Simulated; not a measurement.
# The hydrogen interstitial H_i (antibonding, by C) in SiC (P6_3mc) at charge +1

Aim: the structure, spin and electronic states of H_i (antibonding, by C) in SiC (P6_3mc) with charge +1. The model is a cell of 108 host atoms with 1 H put in.

Main program and level: unnamed code; plane-wave PAW DFT, r2SCAN; relaxation and single points of a defect supercell at fixed charge in a uniform background.

### Step 1. The starting structure

The cell holds 109 atoms: 54 Si, 54 C and 1 H. Its edges and angles: a = 8.959 Å, b = 8.959 Å, c = 14.655 Å, α = 90.0°, β = 90.0°, γ = 120.0°. It derives from SiC (space group P6_3mc). Nearest the centre at fractional (0.491, 0.509, 0.566): H109 at 0.00 Å, C59 at 1.07 Å, Si51 at 1.78 Å, Si101 at 1.79 Å, Si53 at 1.79 Å, C57 at 2.20 Å, C71 at 2.20 Å, C23 at 2.20 Å. The cell carries charge +1.

Screening for the image-charge correction: ε∞ = (7.09, 7.09, 7.35), ε0 = (10.43, 10.43, 10.95), computed on the host (DFPT, PBEsol, on the r2SCAN cell), and a cell off the functional's own equilibrium shifts the ionic part.

The relaxed host is scaled by −3.0 % along all axes; the dielectric constants are those of the unstrained host.

The cell's shortest repeat is 9.0 Å.

### Step 2. Geometry, r2SCAN

Random displacements of about 0.05 Å break the site symmetry at the start, so that the relaxation can reach a distorted minimum if there is one. Forces are taken at one point at (¼, ¼, ¼). The cell holds 1 electron fewer than the neutral one, with a uniform background that keeps it neutral on the whole.

File qp1.relax/input.yaml:

```yaml
crystal:
  lattice:
    - [8.95891508, 0.0, 0.0]
    - [-4.47945754, 7.75864805, 0.0]
    - [0.0, 0.0, 14.65462847]
  atoms:
    - { symbol: Si, position: [0.11111111, 0.22222222, 0.8329854] }
    - { symbol: Si, position: [0.22222222, 0.11111111, 0.3329854] }
    - { symbol: Si, position: [0.22222222, 0.11111111, 0.66650102] }
[... 1 atom line left out ...]
    - { symbol: Si, position: [0.0, 0.0, 0.49972248] }
[... 3 atom lines left out ...]
    - { symbol: C, position: [0.11111111, 0.22222222, 0.70799668] }
[... 1 atom line left out ...]
    - { symbol: C, position: [0.22222222, 0.11111111, 0.54152848] }
[... 2 atom lines left out ...]
    - { symbol: Si, position: [0.22222222, 0.44444444, 0.3329854] }
    - { symbol: Si, position: [0.22222222, 0.44444444, 0.66650102] }
[... 1 atom line left out ...]
    - { symbol: Si, position: [0.0, 0.33333333, 0.49972248] }
[... 3 atom lines left out ...]
    - { symbol: C, position: [0.11111111, 0.55555556, 0.70799668] }
[... 1 atom line left out ...]
    - { symbol: C, position: [0.22222222, 0.44444444, 0.54152848] }
[... 3 atom lines left out ...]
    - { symbol: Si, position: [0.22222222, 0.77777778, 0.66650102] }
[... 1 atom line left out ...]
    - { symbol: Si, position: [0.0, 0.66666667, 0.49972248] }
[... 5 atom lines left out ...]
    - { symbol: C, position: [0.22222222, 0.77777778, 0.54152848] }
[... 1 atom line left out ...]
    - { symbol: Si, position: [0.44444444, 0.22222222, 0.8329854] }
[... 1 atom line left out ...]
    - { symbol: Si, position: [0.55555556, 0.11111111, 0.66650102] }
[... 1 atom line left out ...]
    - { symbol: Si, position: [0.33333333, 0.0, 0.49972248] }
[... 3 atom lines left out ...]
    - { symbol: C, position: [0.44444444, 0.22222222, 0.70799668] }
[... 1 atom line left out ...]
    - { symbol: C, position: [0.55555556, 0.11111111, 0.54152848] }
[... 1 atom line left out ...]
    - { symbol: Si, position: [0.44444444, 0.55555556, 0.8329854] }
    - { symbol: Si, position: [0.55555556, 0.44444444, 0.3329854] }
    - { symbol: Si, position: [0.55555556, 0.44444444, 0.66650102] }
[... 1 atom line left out ...]
    - { symbol: Si, position: [0.33333333, 0.33333333, 0.49972248] }
[... 2 atom lines left out ...]
    - { symbol: C, position: [0.33333333, 0.33333333, 0.37436694] }
    - { symbol: C, position: [0.44444444, 0.55555556, 0.70799668] }
[... 1 atom line left out ...]
    - { symbol: C, position: [0.55555556, 0.44444444, 0.54152848] }
[... 2 atom lines left out ...]
    - { symbol: Si, position: [0.55555556, 0.77777778, 0.3329854] }
    - { symbol: Si, position: [0.55555556, 0.77777778, 0.66650102] }
[... 1 atom line left out ...]
    - { symbol: Si, position: [0.33333333, 0.66666667, 0.49972248] }
[... 2 atom lines left out ...]
    - { symbol: C, position: [0.33333333, 0.66666667, 0.37436694] }
    - { symbol: C, position: [0.44444444, 0.88888889, 0.70799668] }
[... 1 atom line left out ...]
    - { symbol: C, position: [0.55555556, 0.77777778, 0.54152848] }
[... 5 atom lines left out ...]
    - { symbol: Si, position: [0.66666667, 0.0, 0.49972248] }
[... 7 atom lines left out ...]
    - { symbol: Si, position: [0.77777778, 0.55555556, 0.8329854] }
[... 1 atom line left out ...]
    - { symbol: Si, position: [0.88888889, 0.44444444, 0.66650102] }
[... 1 atom line left out ...]
    - { symbol: Si, position: [0.66666667, 0.33333333, 0.49972248] }
[... 2 atom lines left out ...]
    - { symbol: C, position: [0.66666667, 0.33333333, 0.37436694] }
    - { symbol: C, position: [0.77777778, 0.55555556, 0.70799668] }
[... 1 atom line left out ...]
    - { symbol: C, position: [0.88888889, 0.44444444, 0.54152848] }
[... 2 atom lines left out ...]
    - { symbol: Si, position: [0.88888889, 0.77777778, 0.3329854] }
    - { symbol: Si, position: [0.88888889, 0.77777778, 0.66650102] }
[... 1 atom line left out ...]
    - { symbol: Si, position: [0.66666667, 0.66666667, 0.49972248] }
[... 2 atom lines left out ...]
    - { symbol: C, position: [0.66666667, 0.66666667, 0.37436694] }
    - { symbol: C, position: [0.77777778, 0.88888889, 0.70799668] }
[... 1 atom line left out ...]
    - { symbol: C, position: [0.88888889, 0.77777778, 0.54152848] }
[... 1 atom line left out ...]
    - { symbol: H, position: [0.490717, 0.509283, 0.565909] }
  host:
    repeats: [3, 3, 1]
    atoms:
      - { symbol: Si, position: [0.33333333, 0.66666667, 0.8329854] }
      - { symbol: Si, position: [0.66666667, 0.33333333, 0.3329854] }
      # ... 10 more atoms of the perfect host
total_charge: 1
basis:
  ecutwfc: 500
  xc_grid: 2
hamiltonian:
  xc: r2scan
  pseudopotentials: { kind: paw, paw: { folder: soft_1 } }
kpoints:
  mp_grid: { grid: [1, 1, 1], shift: [0.25, 0.25, 0.25] }
scf:
  occupations: { method: fixed }
  max_iter: 80
output:
  forces: true
  charged_corrections:
    epsilon: [7.09, 7.09, 7.35]
    static_epsilon: [10.43, 10.43, 10.95]
    defect_position: [0.490717, 0.509283, 0.565909]
relax:
  f_tol: 0.02
  max_steps: 80
  random_displacement: { amplitude: 0.05, seed: 1863 }
checkpoint:
  write: "../qp1.relax.run"
  compress: false
  write_wavefunctions: true
  write_every: 100000
```

Launch:

```console
$ dft run input.yaml --threads 8 --pin off --max-ram 15073MiB --backend cpu --events-out ev --progress --plain --runs-dir out
```

Numbers of over 12 decimals in the logs are rounded to 6 here.

Log:

```text
[... repeated set-up lines and file paths are left out, and long positions are rounded to six places ...]
Engine: dft, aarch64-unknown-linux-gnu
Pseudopotentials: kind: paw
Pseudopotential: Si, paw, valence charge 4, recommended cutoff 500 eV (meta_gga), soft_1/Si.paw
Pseudopotential: C, paw, valence charge 4, recommended cutoff 500 eV (meta_gga), soft_1/C.paw
Pseudopotential: H, paw, valence charge 1, recommended cutoff 500 eV (meta_gga), soft_1/H.paw
Functional definition: r2SCAN
  parameter k0 = 0.174
  parameter k1 = 0.065
  parameter a1 = 4.9479
  exchange = r2scan_x(k0 = k0, k1 = k1, a1 = a1)
  correlation = r2scan_c
Crystal: 109 atoms, lattice volume = 1018.630 Å³
Basis set: ecut = 500 eV, 25889 PW (Γ), exchange–correlation on 144×144×216 points (8 copies of the dense FFT grid, shifted against one another)
Bands: 325, of which v1, the nominal top of the filled ones, is band 216 counted from 1 (215 counted from 0)
Symmetry: 1 space group operations
k-points: 1
Non-local potential: Si, projectors of the file, l = 0: 2, l = 1: 2, l = 2: 1
Non-local potential: C, projectors of the file, l = 0: 2, l = 1: 2, l = 2: 1
Non-local potential: H, projectors of the file, l = 0: 2, l = 1: 1
PAW form: soft (Blöchl's): semilocal exchange-correlation on the pseudo side does not see the compensation charge
PAW frozen core: Si, regenerated for the run's functional (the file was generated under x = pbe(κ = 0.804, μ = 0.219515), c = pbe(β = 0.066725))
PAW frozen core: C, regenerated for the run's functional (the file was generated under x = pbe(κ = 0.804, μ = 0.219515), c = pbe(β = 0.066725))
PAW one-centre angular grid: Si, 302 points (default); XC on 160 Gauss nodes
PAW one-centre angular grid: C, 302 points (default); XC on 219 of its mesh's 2255 points in the sphere
PAW one-centre angular grid: H, 302 points (default); XC on 160 Gauss nodes
Initial density: superposition of atomic densities (chi_scale 0.1, normalization cell, long waves kept (reshape's long-wave potential 0.02 eV rms))
Initial wavefunctions: pseudopotential atomic-orbital guess
Functional: x = r2scan, c = r2scan; τ floored in thin density (d = 2e-4 eV/Å³)
SCF iter   1: F=—  HF=-48220.196526 eV  |F-HF|=—  |Δ(HF+E_count)|=         —  Δρ=1.52e-1  dr2=2.79e2  dr2_τ=3.41e1  ethr=3.10e-3  ⟨swp⟩=5.0  Hψ=1113  notcnv=0  defer=104
preconditioner: auto → Resta (q_TF=auto, 2.365 Å⁻¹)  ε∞=3.7  [insulator: Δε(μ)=4.481 eV  Ē_g=14.584 eV  n_scr=244 (ndim 8)  ℏωp=24.2 eV  f_vac=0.000  ε∞_Penn≈3.7]
SCF iter   2: F=—  HF=-48148.318444 eV  |F-HF|=—  |Δ(HF+E_count)|=    7.19e1  Δρ=5.56e-2  dr2=3.02e1  dr2_τ=3.11e0  ethr=3.10e-3  ⟨swp⟩=3.0  Hψ=720  notcnv=0  defer=105
SCF iter   3: F=—  HF=-48148.955589 eV  |F-HF|=—  |Δ(HF+E_count)|=   6.37e-1  Δρ=1.96e-2  dr2=2.51e0  dr2_τ=9.52e-2  ethr=3.10e-3  ⟨swp⟩=2.0  Hψ=554  notcnv=0  defer=105
SCF iter   4: F=—  HF=-48149.474944 eV  |F-HF|=—  |Δ(HF+E_count)|=   5.19e-1  Δρ=1.95e-3  dr2=2.86e-2  dr2_τ=3.85e-3  ethr=5.81e-4  ⟨swp⟩=3.0  Hψ=439  notcnv=0  defer=107
SCF iter   5: F=—  HF=-48149.474897 eV  |F-HF|=—  |Δ(HF+E_count)|=   4.62e-5  Δρ=4.21e-4  dr2=2.26e-3  dr2_τ=1.75e-4  ethr=6.63e-6  ⟨swp⟩=3.0  Hψ=438  notcnv=0  defer=107
SCF iter   6: F=—  HF=-48149.475307 eV  |F-HF|=—  |Δ(HF+E_count)|=   4.10e-4  Δρ=1.11e-4  dr2=1.54e-4  dr2_τ=1.29e-5  ethr=5.24e-7  ⟨swp⟩=2.0  Hψ=449  notcnv=0  defer=107
SCF iter   7: F=-48149.475325 eV  HF=-48149.475325 eV  |F-HF|=7.71e-7  |Δ(HF+E_count)|=   1.79e-5  Δρ=2.73e-5  dr2=7.13e-6  dr2_τ=5.29e-7  ethr=2.31e-9  ⟨swp⟩=4.0  Hψ=1223  notcnv=0
SCF 1 converged in 7 iterations: F = -48149.475325 eV  dr2 = 7.13e-6
  greatest PAW one-centre occupation: 0.696 electrons in one spin orbital (limit 2), on the C atom at site 58 (counted from 0), in its partial waves of l = 0
relax step   1: F+E_penalty+E_count = -48149.47532452 eV  Δ(F+E_penalty+E_count) = +0.000e0 eV  max|allowed force component| = 5.606e0 eV/Å  Δτ_max = 0.0000 Å  (7 SCF iters, dr2 threshold 1.00e-5 eV, accepted)
[... the SCF cycles and remarks between the steps are left out from here to the last step ...]
relax step   2: F+E_penalty+E_count = -48153.53091780 eV  Δ(F+E_penalty+E_count) = -4.056e0 eV  max|allowed force component| = 2.208e0 eV/Å  Δτ_max = 0.0960 Å  (6 SCF iters, dr2 threshold 1.00e-4 eV, accepted)
relax step   3: F+E_penalty+E_count = -48154.76834797 eV  Δ(F+E_penalty+E_count) = -1.237e0 eV  max|allowed force component| = 2.245e-1 eV/Å  Δτ_max = 0.0594 Å  (5 SCF iters, dr2 threshold 1.00e-4 eV, accepted)
relax step   4: F+E_penalty+E_count = -48154.79425157 eV  Δ(F+E_penalty+E_count) = -2.590e-2 eV  max|allowed force component| = 7.121e-2 eV/Å  Δτ_max = 0.0115 Å  (5 SCF iters, dr2 threshold 3.15e-6 eV, accepted)
relax step   5: F+E_penalty+E_count = -48154.79560719 eV  Δ(F+E_penalty+E_count) = -1.356e-3 eV  max|allowed force component| = 4.606e-2 eV/Å  Δτ_max = 0.0044 Å  (5 SCF iters, accepted)
relax step   6: F+E_penalty+E_count = -48154.79580688 eV  Δ(F+E_penalty+E_count) = -1.997e-4 eV  max|allowed force component| = 3.273e-2 eV/Å  Δτ_max = 0.0030 Å  (4 SCF iters, accepted)
relax step   7: F+E_penalty+E_count = -48154.79611333 eV  Δ(F+E_penalty+E_count) = -3.065e-4 eV  max|allowed force component| = 2.655e-2 eV/Å  Δτ_max = 0.0093 Å  (4 SCF iters, dr2 threshold 4.48e-7 eV, accepted)
relax step   8: F+E_penalty+E_count = -48154.79669088 eV  Δ(F+E_penalty+E_count) = -5.775e-4 eV  max|allowed force component| = 2.861e-2 eV/Å  Δτ_max = 0.0250 Å  (5 SCF iters, accepted)
relax step   9: F+E_penalty+E_count = -48154.78326607 eV  Δ(F+E_penalty+E_count) = +1.342e-2 eV  max|allowed force component| = 3.169e-1 eV/Å  Δτ_max = 0.0297 Å  (5 SCF iters, dr2 threshold 5.39e-7 eV, rejected (line search))
relax step  10: F+E_penalty+E_count = -48154.79709536 eV  Δ(F+E_penalty+E_count) = -4.045e-4 eV  max|allowed force component| = 1.091e-2 eV/Å  Δτ_max = 0.0144 Å  (5 SCF iters, accepted)
SCF iter   1: F=—  HF=-48154.796879 eV  |F-HF|=—  |Δ(HF+E_count)|=         —  Δρ=4.15e-4  dr2=8.99e-4  dr2_τ=2.69e-4  ethr=1.07e-5  ⟨swp⟩=5.0  Hψ=619  notcnv=0  defer=107
SCF iter   2: F=—  HF=-48154.797044 eV  |F-HF|=—  |Δ(HF+E_count)|=   1.65e-4  Δρ=2.27e-4  dr2=2.36e-4  dr2_τ=9.27e-6  ethr=2.08e-7  ⟨swp⟩=2.0  Hψ=541  notcnv=0  defer=107
SCF iter   3: F=—  HF=-48154.797056 eV  |F-HF|=—  |Δ(HF+E_count)|=   1.19e-5  Δρ=2.64e-5  dr2=4.20e-6  dr2_τ=9.15e-7  ethr=5.45e-8  ⟨swp⟩=2.0  Hψ=434  notcnv=0  defer=107
SCF iter   4: F=—  HF=-48154.797276 eV  |F-HF|=—  |Δ(HF+E_count)|=   2.20e-4  Δρ=6.05e-6  dr2=2.33e-7  dr2_τ=1.91e-8  ethr=9.73e-10  ⟨swp⟩=2.0  Hψ=437  notcnv=0  defer=105
SCF iter   5: F=-48154.797276 eV  HF=-48154.797276 eV  |F-HF|=4.43e-9  |Δ(HF+E_count)|=   1.47e-7  Δρ=1.20e-6  dr2=9.52e-9  dr2_τ=1.40e-9  ethr=2.31e-11  ⟨swp⟩=5.0  Hψ=925  notcnv=0
SCF 11 converged in 5 iterations: F = -48154.797276 eV  dr2 = 9.52e-9
relax step  11: F+E_penalty+E_count = -48154.79727628 eV  Δ(F+E_penalty+E_count) = -1.809e-4 eV  max|allowed force component| = 1.006e-2 eV/Å  Δτ_max = 0.0263 Å  (5 SCF iters, accepted)
NSCF: frozen V_eff on 1 k-points
the band table was solved once a step of the walk had ended and its energy, with any forces and stress, was formed, with the checks that follow a solve (1750 applications of the Hamiltonian). They found nothing against the state; [...]
iter 1 solved again at ethr=2.22e-12 eV; its pass at ethr=3.10e-3 eV (dr2=9.57e-9 eV) is discarded
SCF iter   1: F=—  HF=-48154.797276 eV  |F-HF|=—  |Δ(HF+E_count)|=         —  Δρ=1.20e-6  dr2=9.54e-9  dr2_τ=1.40e-9  ethr=2.22e-12  ⟨swp⟩=2.0  Hψ=1115  notcnv=0
SCF iter   2: F=-48154.797276 eV  HF=-48154.797276 eV  |F-HF|=2.62e-9  |Δ(HF+E_count)|=   3.88e-9  Δρ=6.71e-7  dr2=2.72e-9  dr2_τ=1.41e-10  ethr=2.21e-12  ⟨swp⟩=3.0  Hψ=707  notcnv=0
SCF 12 converged in 2 iterations: F = -48154.797276 eV  dr2 = 2.72e-9
NSCF: frozen V_eff on 1 k-points
the band table was solved once a step of the walk had ended and its energy, with any forces and stress, was formed, with the checks that follow a solve (1049 applications of the Hamiltonian). They found nothing against the state; [...]
SCF converged after 2 iterations
Free energy (F): -48154.797276 eV
Harris-Foulkes:  -48154.797276 eV  (|F-HF|=2.62e-9)
Internal energy: -48154.797276 eV  (E = F + TS)
E sigma→0 (E₀):  -48154.797276 eV
Fermi energy:    10.345530 eV
--- Per-component energies (eV) ---
  E_band       = 1770.086670
  E_kinetic    = 7493.005617
  E_local      = -4830.993952  (includes V_loc(G=0)·N_el)
  E_nonlocal   = 2435.928563
  E_hartree    = 1697.080577
  E_xc         = -5573.917520
  E_vxc        = -6493.696669  (∫ρ·V_xc dr)
  E_paw        = -33497.269247  (= ΣΔE_a)
  E_vpaw       = -529.007397  (= ΣTr[D̂ρ^β])
  E_aug_tail   = 0.000691  (compensation charges beyond the density's cutoff)
  E_vtau       = 300.688679  (kinetic-family band-sum trace: ∫τ·v_τ [+ j·A + Jᵃ·Aᵃ] dr)
  E_ewald      = -15873.166828
  E_core_change = -5.465177  (= ΣΔE_core)
  E_smearing   = -0.000000  (= −TS)
  E_closure    = -0.000000  (closes the sum)
  E_deformation_potential = 19.841765  (in the stress; not in F)
  Σ components = -48154.797276   (vs F -48154.797276, Δ=0.00e0)
--- Forces (eV/Å), atoms counted from 1 ---
  atom   1  Si    -0.00014637     0.00127831    -0.00108427
  atom   2  Si     0.00065333     0.00037604    -0.00004822
  [... 12 atoms left out ...]
  atom  15  Si    -0.00143083     0.00096507     0.00045832
  [... 7 atoms left out ...]
  atom  23  C      0.00057424    -0.00054854    -0.00217926
  [... 27 atoms left out ...]
  atom  51  Si     0.00011055     0.00154870    -0.00118931
  [... 1 atom left out ...]
  atom  53  Si     0.00172113     0.00391063     0.00029416
  [... 3 atoms left out ...]
  atom  57  C      0.00178820     0.00027519    -0.00246309
  [... 1 atom left out ...]
  atom  59  C     -0.00805990     0.00459242    -0.00383722
  [... 3 atoms left out ...]
  atom  63  Si    -0.00219117     0.00051269     0.00081552
  [... 7 atoms left out ...]
  atom  71  C      0.00102389     0.00061387    -0.00242015
  [... 29 atoms left out ...]
  atom 101  Si     0.00100606     0.00156516    -0.00261435
  [... 7 atoms left out ...]
  atom 109  H      0.01012970    -0.00569479     0.00040210
  max |Σ_I F_I| component: 8.15e-2 eV/Å
--- Charged-cell corrections in eV (Makov–Payne, q = +1.000 e, ε = [10.430, 10.430, 10.950]) ---
  F (periodic)     = -48154.797276  (uncorrected; the corrections below are reported, never added to it)
  E_corr1          = +0.171673  (monopole, q²α_M/2ε̄L, of the cell on which ε is isotropic)
  F Makov-Payne    = -48154.625603  (F + E_corr1; no measured alignment; for a localised charge, not one spread in a band: unchecked)
  no potential alignment in this run, which stands beside a crystal: run the host's input off dft write-host-input, and read the two finished runs by dft place-levels (neither reads a slab, a wire or a sheet, whose cell leaves a vacuum)
--- Band table (eV) ---
  k-point 0: bands = ["-6.3562", "-5.7735", "-5.5894", "-5.4232", [... 317 left out ...] "20.0481", "20.0836", "20.1015", "20.1074"]
--- Relaxed structure (11 steps of the walk, 10 accepted, 0 SCFs on fresh bases) ---
  F+E_penalty+E_count = -48154.79727628 eV   max|allowed force component| = 1.006e-2 eV/Å
  atoms:
    - { symbol: Si, position: [0.112301, 0.221660, 0.833797] }
    - { symbol: Si, position: [0.221321, 0.110645, 0.331918] }
    [... 12 atoms left out ...]
    - { symbol: Si, position: [0.222246, 0.443211, 0.667410] }
    [... 7 atoms left out ...]
    - { symbol: C, position: [0.222348, 0.444265, 0.541613] }
    [... 27 atoms left out ...]
    - { symbol: Si, position: [0.559599, 0.441621, 0.673569] }
    [... 1 atom left out ...]
    - { symbol: Si, position: [0.322402, 0.324633, 0.496100] }
    [... 3 atoms left out ...]
    - { symbol: C, position: [0.446502, 0.554520, 0.708231] }
    [... 1 atom left out ...]
    - { symbol: C, position: [0.552573, 0.448677, 0.543155] }
    [... 3 atoms left out ...]
    - { symbol: Si, position: [0.557799, 0.778766, 0.667398] }
    [... 7 atoms left out ...]
    - { symbol: C, position: [0.556796, 0.778735, 0.541630] }
    [... 29 atoms left out ...]
    - { symbol: Si, position: [0.676241, 0.678445, 0.496243] }
    [... 7 atoms left out ...]
    - { symbol: H, position: [0.484548, 0.514367, 0.568789] }
```

Wall time 3.9 min (8 threads of Arm Neoverse N1, shared host); peak memory 2.9 GiB; 29 min of CPU time.

Step by step:

| step | energy less that of the first step (eV) | largest force component (eV/Å) |
| --- | --- | --- |
| 1 | 0.0000 | 5.6058 |
| 2 | -4.0556 | 2.2085 |
| 3 | -5.2930 | 0.2245 |
| 4 | -5.3189 | 0.0712 |
| 5 | -5.3203 | 0.0461 |
| 6 | -5.3205 | 0.0327 |
| 7 | -5.3208 | 0.0266 |
| 8 | -5.3214 | 0.0286 |
| 9 | -5.3079 | 0.3169 |
| 10 | -5.3218 | 0.0109 |
| 11 | -5.3220 | 0.0101 |

Relaxation step 9 was tried and not accepted.

The atoms that moved most (Å, from the sites as typed, ahead of the random displacement, the mean shift of all atoms taken out):

| atom | dx | dy | dz | length |
| --- | --- | --- | --- | --- |
| Si51 | 0.045 | -0.025 | 0.099 | 0.111 |
| Si53 | -0.062 | -0.071 | -0.058 | 0.111 |
| Si101 | 0.029 | 0.088 | -0.056 | 0.108 |
| H109 | -0.082 | 0.036 | 0.037 | 0.097 |
| C59 | -0.049 | 0.030 | 0.019 | 0.060 |
| C92 | -0.027 | 0.015 | 0.016 | 0.035 |
| C93 | 0.027 | 0.003 | 0.014 | 0.031 |
| C45 | 0.012 | -0.024 | 0.014 | 0.030 |

The largest force component ends at 0.0101 eV/Å, within the tolerance of 0.02 eV/Å. The energy fell by 5.32 eV, counted from the randomly displaced start.

Neighbours of H109 at the end:

| atom | distance (Å) |
| --- | --- |
| C59 | 1.103 |
| Si53 | 1.914 |
| Si51 | 1.916 |
| Si101 | 1.928 |
| C57 | 2.132 |
| C23 | 2.144 |
| C71 | 2.157 |
| Si15 | 2.553 |
| Si63 | 2.564 |
| Si65 | 2.574 |

(Continued in part 2 of 2.)

[Logs are printed without paths, hosts, clocks, repeated set-up lines and the standing remarks that a program may print on its own settings, such as how far it seeks lower states.]

[Hosts, paths, dates, database ids (printed as entryN), source tags and the programs' standing remarks are cut or masked in the printed files.]

[A defect's name tells the site on which it was built; relaxed atoms can leave that site.]

[For some hosts the program warned that the k-mesh of the response run may be too coarse for force constants and the static dielectric constant; such warnings are not shown here.]
